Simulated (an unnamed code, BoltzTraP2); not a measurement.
# Strain and the band edges of KCrO2

Aim: how do the band edges of KCrO2 move and split under small strains? The cell was relaxed beforehand at this level; its volume lies 0.1 % over that of the starting entry.

Calculated with the unnamed code; DFT PBEsol+U, scalar-relativistic, plane waves, PAW.

**1. Starting point**

Symmetry: R-3m, No. 166, trigonal system. Conventional cell: a = 3.068 Å, b = 3.068 Å, c = 17.636 Å, α = 90.00°, β = 90.00°, γ = 120.00°. Nearest to K lie 6 O at 2.62 Å. Cr has 6 O at 2.04 Å nearest. Nearest to O lie 3 Cr at 2.04 Å and 3 K at 2.62 Å. Farther neighbours and most contacts between anions are not listed.

**2. Tighter thresholds**

The runs that follow take small differences, which need a base closer to rest than an ordinary relaxation gives.

input.yaml reads:

```yaml
crystal:
  lattice:
    - [1.5337682749, 0.8855213621, 5.8785255615]
    - [-1.5337682749, 0.8855213621, 5.8785255615]
    - [0.0, -1.771043217, 5.8785254872]
  atoms:
    - { symbol: K, position: [1.0, 0.0, 0.0] }
    - { symbol: Cr, position: [0.5, 0.5, 0.5], spin: 2.79 }
    - { symbol: O, position: [0.2237016151, 0.2237016151, 0.2237016151] }
    - { symbol: O, position: [0.7762983849, 0.7762983849, 0.7762983849] }
kpoints:
  mp_grid: { grid: [9, 9, 9] }
hamiltonian:
  xc: pbesol
  hubbard: { sites: [{ species: Cr, l: d, u_eff: 3.7 }] }
scf:
  occupations: { method: gaussian, width: 0.02 }
output:
  forces: true
  stress: true
  eigenvalues: true
  populations: true
  write_density: true
  write_potential: true
  elf: true
  volumetric_format: npy
magnetization:
  spin_polarized: true
relax:
  adjacent_minimum: "off"
  f_tol: 0.001
  max_steps: 60
  cell: { stress_tol: 0.01 }
```

Command:

```sh
$ dft run input.yaml --threads 2 --pin off --max-ram 5120MiB --backend cpu --events-out ev --progress --plain --runs-dir out
```

Numbers of over 12 decimals in the logs are rounded to 6 here.

Output:

```text
[...]
- { symbol: Cr, position: [0.500000, 0.500000, 0.5] }
    - { symbol: O, position: [0.223702, 0.223702, 0.223702] }
    - { symbol: O, position: [0.776298, 0.776298, 0.776298] }
--- Löwdin populations: 4 sites ---
  site symbol       q [e]    m [muB]
     0      K      8.1715     0.0118
     1     Cr     12.7601     3.0387
     2      O      6.9173    -0.0469
     3      O      6.9173    -0.0469
  spilling = 0.006680 (of n_electrons = 35.000000)
[key lines of the parts left out:]
SCF converged after 9 iterations
Magnetization: 3.0000 μB (19.0000 up, 16.0000 down)
Free energy (F): -5986.967992 eV
Fermi energy:    11.375002 eV
P = ⅓ Tr σ = -0.0008 GPa (-0.008 kbar)
```

The job ended after 16 s (2 threads of Intel Xeon Platinum 8559C (Emerald Rapids), shared host; peak memory 0.62 GiB).

Little changed from the start: no atom moved by 0.005 Å and no cell edge by 0.1 %.

Numbers from this step:

```
free energy                         : -5986.9680 eV
magnetization                       : 3.000 μB
absolute magnetization              : 3.263 μB
site moments                        : 4.61e-4, 2.536, -0.04948, -0.04948 μB
pressure                            : -8.00e-4 GPa
energy per atom                     : -1496.7420 eV
volume per atom                     : 11.98 Å³
gap by spin                         : 2.848, 4.323 eV
VBM k                               : 0.4444, 0.4444, -0.4444
CBM k                               : 0.2222, 0.2222, 0.4444
gap on the ground-state mesh        : 2.848 eV
direct gap on the ground-state mesh : 2.918 eV
```

**3. Effective masses**

Central differences along 13 directions give the curvature at each extremum. Two step lengths are used, which the caption names.

input.yaml reads:

```yaml
crystal:
  lattice:
    - [1.5337823691, 0.8855294993, 5.8781894588]
    - [-1.5337823691, 0.8855294993, 5.8781894588]
    - [0.0, -1.7710594916, 5.8781893845]
  atoms:
    - { symbol: K, position: [1.0, 0.0, 0.0] }
    - { symbol: Cr, position: [0.5, 0.5, 0.5], spin: 2.79 }
    - { symbol: O, position: [0.2237015902, 0.2237015902, 0.2237015902] }
    - { symbol: O, position: [0.7762984098, 0.7762984098, 0.7762984098] }
kpoints:
  mp_grid: { grid: [9, 9, 9] }
hamiltonian:
  xc: pbesol
  hubbard: { sites: [{ species: Cr, l: d, u_eff: 3.7 }] }
scf:
  occupations: { method: gaussian, width: 0.01 }
  n_extra_bands: 10
output:
  eigenvalues: true
  populations: true
  eigenstates:
    kpoints:
      - [0.20340497, 0.20340497, 0.466434389]
      - [0.205357842, 0.201452098, 0.466434389]
      - [0.204532461, 0.204532461, 0.464179406]
      - [0.210889313, 0.210889313, 0.473918732]
      - [0.205583116, 0.202821337, 0.464839875]
      - [0.203988603, 0.201226824, 0.468028903]
      - [0.210078089, 0.207316311, 0.471726619]
      - [0.199493629, 0.196731851, 0.461142159]
      [... 151 more points cut here ...]
magnetization:
  spin_polarized: true
checkpoint:
  read: start.run
  write: ck
  compress: false
  write_wavefunctions: false
  write_every: 100000
```

Output:

```text
[...]
k-point 84 ↓: bands = [... 14 lower, 8.4235, 8.6213, 14.0794, 14.3625, 14.7129, 14.7804, 15.4202, 15.5766, ... 6 higher]
Occupation matrices written to <dir>
--- Löwdin populations: 4 sites ---
  site symbol       q [e]    m [muB]
     0      K      8.1715     0.0118
     1     Cr     12.7601     3.0387
     2      O      6.9173    -0.0469
     3      O      6.9173    -0.0469
  spilling = 0.006680 (of n_electrons = 35.000000)
[key lines of the parts left out:]
SCF converged after 3 iterations
Magnetization: 3.0000 μB (19.0000 up, 16.0000 down)
Free energy (F): -5986.968007 eV
Fermi energy:    11.375009 eV
```

Run time: 6.6 s. Hardware: 2 threads; peak memory 0.59 GiB; 13 s of CPU time.

This step gave:

| Property | Result |
| --- | --- |
| gap | 2.771 eV |
| least direct gap at the extrema | 2.981 eV |

Principal masses from central differences at 0.008 and 0.03 1/Å; none where several bands meet, where no mass tensor could be fitted or where the gap at the point is too small for a parabola. Band extrema:

```tsv
band	point	k1	k2	k3	valleys in the zone	degeneracy	E - E_VBM (eV)	direct gap there (eV)	m1 (m_e)	m2 (m_e)	m3 (m_e)	DOS mass of one valley (m_e)	conductivity mass (m_e)	non-parabolicity (1/eV)
conduction	(0.2,0.2,0.47)	0.2034	0.2034	0.4664	6	1	2.771	2.981	0.701	1.28	1.51	1.11	1.05	-
valence	(0.38,0.38,0.53)	0.377	0.377	-0.4736	6	1	0	3.155	1.1	4.03	4.81	2.77	2.19	-
valence	Γ-S_0 0.63	0	0.2154	-0.2154	6	1	-0.19	3.272	0.862	2.32	6.29	2.33	1.71	-
```

The refined gap is 2.771 eV, 77 meV under the value on the ground-state mesh, which misses an extremum.

**4. Strained cell: uniform, +0.5 %**

Uniform scaling of the cell gives the volume potentials and the stiffness against it.

The cell differs from the one that the last finished run ended in (a 6.139 → 6.170 Å, b 6.139 → 6.170 Å, c 6.139 → 6.170 Å).

input.yaml reads:

```yaml
crystal:
  lattice:
    - [1.5414512809, 0.8899571468, 5.9075804061]
    - [-1.5414512809, 0.8899571468, 5.9075804061]
    - [0.0, -1.7799147891, 5.9075803314]
  atoms:
    - { symbol: K, position: [1.0, 0.0, 0.0] }
    - { symbol: Cr, position: [0.5, 0.5, 0.5], spin: 2.79 }
    - { symbol: O, position: [0.2237015902, 0.2237015902, 0.2237015902] }
    - { symbol: O, position: [0.7762984098, 0.7762984098, 0.7762984098] }
kpoints:
  mp_grid: { grid: [9, 9, 9] }
hamiltonian:
  xc: pbesol
  hubbard: { sites: [{ species: Cr, l: d, u_eff: 3.7 }] }
scf:
  occupations: { method: gaussian, width: 0.01 }
  n_extra_bands: 7
output:
  forces: true
  stress: true
  eigenvalues: true
  populations: true
  eigenstates:
    kpoints:
      - [-0.20340497, -0.20340497, -0.466434389]
      - [-0.20340497, -0.466434389, -0.20340497]
      - [-0.466434389, -0.20340497, -0.20340497]
      - [-0.376971323, -0.376971323, 0.473612519]
      - [-0.376971323, 0.473612519, -0.376971323]
      - [0.473612519, -0.376971323, -0.376971323]
  write_potential: true
  volumetric_format: npy
magnetization:
  spin_polarized: true
relax:
  adjacent_minimum: "off"
  f_tol: 0.002
  max_steps: 30
```

Output:

```text
[...]
- { symbol: Cr, position: [0.5, 0.5, 0.500000] }
    - { symbol: O, position: [0.223380, 0.223380, 0.223380] }
    - { symbol: O, position: [0.776620, 0.776620, 0.776620] }
--- Löwdin populations: 4 sites ---
  site symbol       q [e]    m [muB]
     0      K      8.1742     0.0119
     1     Cr     12.7558     3.0482
     2      O      6.9180    -0.0521
     3      O      6.9180    -0.0521
  spilling = 0.006686 (of n_electrons = 35.000000)
[key lines of the parts left out:]
SCF converged after 4 iterations
Magnetization: 3.0000 μB (19.0000 up, 16.0000 down)
Free energy (F): -5986.964047 eV
Fermi energy:    11.131833 eV
P = ⅓ Tr σ = -1.7864 GPa (-17.864 kbar)
```

The job ended after 20 s (2 threads; peak memory 0.63 GiB).

Step by step:

```tsv
step	energy less that of the first step (eV)	largest force component (eV/Å)
1	0.0000	0.0934
2	-0.0005	0.0152
3	-0.0005	0.0005
4	-0.0005	0.0005
```

Forces are held to the 12 operations that the run works with; a distortion that breaks them can't arise in this run.

Final coordinates:

```
K Cr O
1.0
     1.54145    0.88996    5.90758
    -1.54145    0.88996    5.90758
     0.00000   -1.77991    5.90758
K Cr O
1 1 2
Direct
  0.00000 0.00000 0.00000
  0.50000 0.50000 0.50000
  0.22338 0.22338 0.22338
  0.77662 0.77662 0.77662
```

From the run's Fermi level; bands 1 to 35 are filled; both spin channels merged, filled and empty levels each in order. Levels at the listed points:

```tsv
k1	k2	k3	band 33 (eV)	band 34 (eV)	band 35 (eV)	band 36 (eV)	band 37 (eV)	band 38 (eV)
-0.2034	-0.2034	-0.4664	-2.228	-2.067	-1.596	1.351	2.187	2.465
-0.2034	-0.4664	-0.2034	-2.228	-2.067	-1.596	1.351	2.187	2.465
-0.4664	-0.2034	-0.2034	-2.228	-2.067	-1.596	1.351	2.187	2.465
-0.377	-0.377	0.4736	-2.626	-2.127	-1.382	1.744	2.277	2.673
-0.377	0.4736	-0.377	-2.626	-2.127	-1.382	1.744	2.277	2.673
0.4736	-0.377	-0.377	-2.626	-2.127	-1.382	1.744	2.277	2.673
```

The pressure is -1.79 GPa.

**5. Strained cell: uniform, -0.5 %**

The opposite sign, so that central differences cancel the even orders.

The cell differs from the one that the last finished run ended in (a 6.170 → 6.109 Å, b 6.170 → 6.109 Å, c 6.170 → 6.109 Å).

Changes to input.yaml since step 4:

```diff
@@ -2,5 +2,5 @@
   lattice:
-    - [1.5414512809, 0.8899571468, 5.9075804061]
-    - [-1.5414512809, 0.8899571468, 5.9075804061]
-    - [0.0, -1.7799147891, 5.9075803314]
+    - [1.5261134572, 0.8811018518, 5.8487985115]
+    - [-1.5261134572, 0.8811018518, 5.8487985115]
+    - [0.0, -1.7622041942, 5.8487984376]
   atoms:
```

Output:

```text
[...]
Crystal: 4 atoms, lattice volume = 47.188 Å³
Basis set: ecut = 420 eV, 919 PW (Γ), FFT grids on a1−a2, a2, −a2+a3, exchange–correlation on 48×90×48 points (8 copies of the dense FFT grid, shifted against one another)
Bands: 25, of which v1, the nominal top of the filled ones, is band 18 counted from 1 (17 counted from 0)
[...]
- { symbol: Cr, position: [0.5, 0.5, 0.5] }
    - { symbol: O, position: [0.224019, 0.224019, 0.224019] }
    - { symbol: O, position: [0.775981, 0.775981, 0.775981] }
--- Löwdin populations: 4 sites ---
  site symbol       q [e]    m [muB]
     0      K      8.1687     0.0116
     1     Cr     12.7646     3.0292
     2      O      6.9165    -0.0418
     3      O      6.9165    -0.0418
  spilling = 0.006675 (of n_electrons = 35.000000)
[key lines of the parts left out:]
SCF converged after 4 iterations
Magnetization: 3.0000 μB (19.0000 up, 16.0000 down)
Free energy (F): -5986.963911 eV
Fermi energy:    11.623495 eV
P = ⅓ Tr σ = 1.9261 GPa (19.261 kbar)
```

The job ended after 19 s (2 threads; peak memory 0.62 GiB).

Step by step:

```tsv
step	energy less that of the first step (eV)	largest force component (eV/Å)
1	0.0000	0.0977
2	-0.0005	0.0181
3	-0.0005	0.0004
4	-0.0005	0.0004
```

Forces are held to the 12 operations that the run works with; a distortion that breaks them can't arise in this run.

Final coordinates:

```xyz
4
Lattice="1.5261 0.8811 5.8488 -1.5261 0.8811 5.8488 0.0000 -1.7622 5.8488" Properties=species:S:1:pos:R:3 pbc="T T T"
K     1.5261    0.8811    5.8488
Cr    0.0000    0.0000    8.7732
O     0.0000    0.0000    3.9307
O     0.0000    0.0000   13.6157
```

From the run's Fermi level; bands 1 to 35 are filled; both spin channels merged, filled and empty levels each in order. Levels at the listed points:

```tsv
k1	k2	k3	band 33 (eV)	band 34 (eV)	band 35 (eV)	band 36 (eV)	band 37 (eV)	band 38 (eV)
-0.2034	-0.2034	-0.4664	-2.337	-2.119	-1.62	1.395	2.204	2.362
-0.2034	-0.4664	-0.2034	-2.337	-2.119	-1.62	1.395	2.204	2.362
-0.4664	-0.2034	-0.2034	-2.337	-2.119	-1.62	1.395	2.204	2.362
-0.377	-0.377	0.4736	-2.706	-2.203	-1.415	1.77	2.294	2.59
-0.377	0.4736	-0.377	-2.706	-2.203	-1.415	1.77	2.294	2.59
0.4736	-0.377	-0.377	-2.706	-2.203	-1.415	1.77	2.294	2.59
```

The pressure is 1.93 GPa.

**6. Strained cell: along x, +0.5 %**

A stretch along x gives the potentials and stresses for that axis.

Changes to input.yaml since step 5:

```diff
@@ -2,5 +2,5 @@
   lattice:
-    - [1.5261134572, 0.8811018518, 5.8487985115]
-    - [-1.5261134572, 0.8811018518, 5.8487985115]
-    - [0.0, -1.7622041942, 5.8487984376]
+    - [1.5414512809, 0.8855294993, 5.8781894588]
+    - [-1.5414512809, 0.8855294993, 5.8781894588]
+    - [0.0, -1.7710594916, 5.8781893845]
   atoms:
```

Output:

```text
[...]
Crystal: 4 atoms, lattice volume = 48.142 Å³
Basis set: ecut = 420 eV, 955 PW (Γ), FFT grids on a1−a2, a2, −a2+a3, exchange–correlation on 48×90×48 points (8 copies of the dense FFT grid, shifted against one another)
Bands: 25, of which v1, the nominal top of the filled ones, is band 18 counted from 1 (17 counted from 0)
[...]
- { symbol: Cr, position: [0.5, 0.5, 0.5] }
    - { symbol: O, position: [0.223475, 0.223475, 0.223827] }
    - { symbol: O, position: [0.776525, 0.776525, 0.776173] }
--- Löwdin populations: 4 sites ---
  site symbol       q [e]    m [muB]
     0      K      8.1725     0.0118
     1     Cr     12.7586     3.0429
     2      O      6.9175    -0.0492
     3      O      6.9175    -0.0492
  spilling = 0.006681 (of n_electrons = 35.000000)
[key lines of the parts left out:]
SCF converged after 5 iterations
Magnetization: 3.0000 μB (19.0000 up, 16.0000 down)
Free energy (F): -5986.967090 eV
Fermi energy:    11.284242 eV
P = ⅓ Tr σ = -0.6277 GPa (-6.277 kbar)
```

Run time: 37 s. Hardware: 2 threads; peak memory 0.93 GiB.

Hardly anything moved in the relaxation; the energy changed by under 0.2 meV an atom.

From the run's Fermi level; bands 1 to 35 are filled; both spin channels merged, filled and empty levels each in order. Levels at the listed points:

```tsv
k1	k2	k3	band 33 (eV)	band 34 (eV)	band 35 (eV)	band 36 (eV)	band 37 (eV)	band 38 (eV)
-0.2034	-0.2034	-0.4664	-2.257	-2.084	-1.597	1.376	2.184	2.436
-0.2034	-0.4664	-0.2034	-2.252	-2.085	-1.606	1.359	2.196	2.437
-0.4664	-0.2034	-0.2034	-2.252	-2.085	-1.606	1.359	2.196	2.437
-0.377	-0.377	0.4736	-2.643	-2.155	-1.388	1.763	2.275	2.652
-0.377	0.4736	-0.377	-2.649	-2.151	-1.392	1.751	2.288	2.647
0.4736	-0.377	-0.377	-2.649	-2.151	-1.392	1.751	2.288	2.647
```

**7. Strained cell: along x, -0.5 %**

The same strain reversed: the difference of the two runs gives the linear term.

Changes to input.yaml since step 6:

```diff
@@ -2,4 +2,4 @@
   lattice:
-    - [1.5414512809, 0.8855294993, 5.8781894588]
-    - [-1.5414512809, 0.8855294993, 5.8781894588]
+    - [1.5261134572, 0.8855294993, 5.8781894588]
+    - [-1.5261134572, 0.8855294993, 5.8781894588]
     - [0.0, -1.7710594916, 5.8781893845]
```

Output:

```text
[...]
Crystal: 4 atoms, lattice volume = 47.663 Å³
Basis set: ecut = 420 eV, 951 PW (Γ), FFT grids on a1−a2, a2, −a2+a3, exchange–correlation on 48×90×48 points (8 copies of the dense FFT grid, shifted against one another)
Bands: 25, of which v1, the nominal top of the filled ones, is band 18 counted from 1 (17 counted from 0)
[...]
- { symbol: Cr, position: [0.5, 0.5, 0.5] }
    - { symbol: O, position: [0.223940, 0.223940, 0.223552] }
    - { symbol: O, position: [0.776060, 0.776060, 0.776448] }
--- Löwdin populations: 4 sites ---
  site symbol       q [e]    m [muB]
     0      K      8.1704     0.0117
     1     Cr     12.7616     3.0345
     2      O      6.9171    -0.0447
     3      O      6.9171    -0.0447
  spilling = 0.006679 (of n_electrons = 35.000000)
[key lines of the parts left out:]
SCF converged after 5 iterations
Magnetization: 3.0000 μB (19.0000 up, 16.0000 down)
Free energy (F): -5986.967052 eV
Fermi energy:    11.460591 eV
P = ⅓ Tr σ = 0.6479 GPa (6.479 kbar)
```

Wall time 37 s (2 threads); peak memory 0.93 GiB; 72 s of CPU time.

No atom moved by 0.005 Å in the relaxation.

From the run's Fermi level; bands 1 to 35 are filled; both spin channels merged, filled and empty levels each in order. Levels at the listed points:

```tsv
k1	k2	k3	band 33 (eV)	band 34 (eV)	band 35 (eV)	band 36 (eV)	band 37 (eV)	band 38 (eV)
-0.2034	-0.2034	-0.4664	-2.302	-2.095	-1.613	1.376	2.212	2.398
-0.2034	-0.4664	-0.2034	-2.307	-2.095	-1.604	1.393	2.201	2.398
-0.4664	-0.2034	-0.2034	-2.307	-2.095	-1.604	1.393	2.201	2.398
-0.377	-0.377	0.4736	-2.683	-2.169	-1.403	1.756	2.302	2.617
-0.377	0.4736	-0.377	-2.677	-2.173	-1.399	1.769	2.289	2.623
0.4736	-0.377	-0.377	-2.677	-2.173	-1.399	1.769	2.289	2.623
```

(Part 1 of 2 ends here.)

[Launcher and loader lines and one remark on files are left out of these logs.]

[Logs are printed without paths, hosts, clocks, repeated set-up lines and the standing remarks that a program may print on its own settings, such as how far it seeks lower states.]

[Hosts, paths, dates, database ids (printed as entryN), source tags and the programs' standing remarks are cut or masked in the printed files.]
